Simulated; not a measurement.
# Calculated records

```
! title: Zr2Fe (I4/mcm): electron–phonon coupling and resistivity
! method: DFT PBEsol, scalar-relativistic, plane waves, PAW; PAW set soft_1
! program: unnamed code
! settings of one run: cutoff 420 eV, 6×6×6 k-mesh, Methfessel-Paxton occupations, smearing width 0.2 eV, 12×12×12 scattering mesh, 2×2×2 q-mesh, PAW set soft 1
! cost: 7 runs, 27 min in all on 8 threads of Arm Neoverse V1, shared host (the runs of this entry)
! notes: This run has no spin polarisation, although Fe can carry a moment. The program’s warnings: phonon interpolation lacks quadrupole term. The resistivity is not converged: the component that moves most changes by 16 % between the two finest meshes at 300 K. At 800 K the mean free path from ρℓ/ρ falls to about 0.88 nm in the direction where it is shortest, a few atomic spacings, where real metals begin to saturate below the Boltzmann values. In the run quoted no mode is imaginary at the wavevectors of the 2×2×2 mesh; wavevectors off that mesh are interpolated. Only scattering by harmonic phonons counts; [rest of the remark cut]
! run: PBEsol, q 2×2×2, k 6×6×6, scattering 12×12×12 (scattering mesh 12×12×12)
! coupling constant λ: 0.541
! log mean phonon energy ħω_log: 15.2 meV
! states at the Fermi level: 2.62 states/eV/spin/cell
! resistivity at 300 K: 38.1, 38.1, 57.1 μΩ cm (xx, yy, zz)
! Drude plasma energy: 3.97, 3.97, 3.33 eV (xx, yy, zz)
! resistivity times mean free path: 12.1, 12.1, 14.1 × 10⁻¹⁶ Ω m² (xx, yy, zz)
! Hall coefficient at 300 K: 30, 30, 20 (field along x, y, z) × 10⁻¹¹ m³/C
! change between its two finest scattering meshes: λ 2 %, resistivity at 300 K 16 %
! time of that run: 13 min
CELL_PARAMETERS angstrom
-3.09046 3.09046 2.82210
3.09046 -3.09046 2.82210
3.09046 3.09046 -2.82210
ATOMIC_POSITIONS crystal
Zr 0.67939 0.17939 0.85878
Zr 0.17939 0.32061 0.50000
Zr 0.32061 0.82061 0.14122
Zr 0.82061 0.67939 0.50000
Fe 0.25000 0.25000 0.00000
Fe 0.75000 0.75000 0.00000
```

[Logs are printed without paths, hosts, clocks, repeated set-up lines and the standing remarks that a program may print on its own settings, such as how far it seeks lower states.]

[Hosts, paths, dates, database ids (printed as entryN), source tags and the programs' standing remarks are cut or masked in the printed files.]
